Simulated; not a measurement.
SnO sheet (Pmn2_1):

```
CELL_PARAMETERS angstrom
5.01519 0.00000 0.00000
0.00000 3.36698 0.00000
0.00000 0.00000 17.34000
ATOMIC_POSITIONS crystal
Sn 0.87732 0.00000 0.56737
Sn 0.37732 0.50000 0.43263
O 0.22178 0.00000 0.49637
O 0.72178 0.50000 0.50363
```

Problem. How large are the leading components of χ(2) far below the gap, by density functional theory with PBE, without spin-orbit coupling?

Solution. By program:

```tsv
component	unnamed code, PBE, with local fields (nm·pm/V)
xxx	1.2
xyy	7.9
xzz	0.2
```

Sizes are given without sign. The space group Pmn2_1 has no centre of inversion. A semilocal gap that is too small makes χ(2) too large.

Note: cells built here by substitution need not match a known phase.

Run times and hardware (PBE, SnO, 4 atoms, cutoff 420 eV), all on 4 threads of Arm Neoverse V1, shared host:

| run | k-mesh | wall time |
| --- | --- | --- |
| cell relaxation | 7×8×1 | 2.2 min |
| SCF and bands | 6×8×1 | 11 s |
| dielectric response | 6×8×1 | 12 min |

[Logs are printed without paths, hosts, clocks, repeated set-up lines and the standing remarks that a program may print on its own settings, such as how far it seeks lower states.]
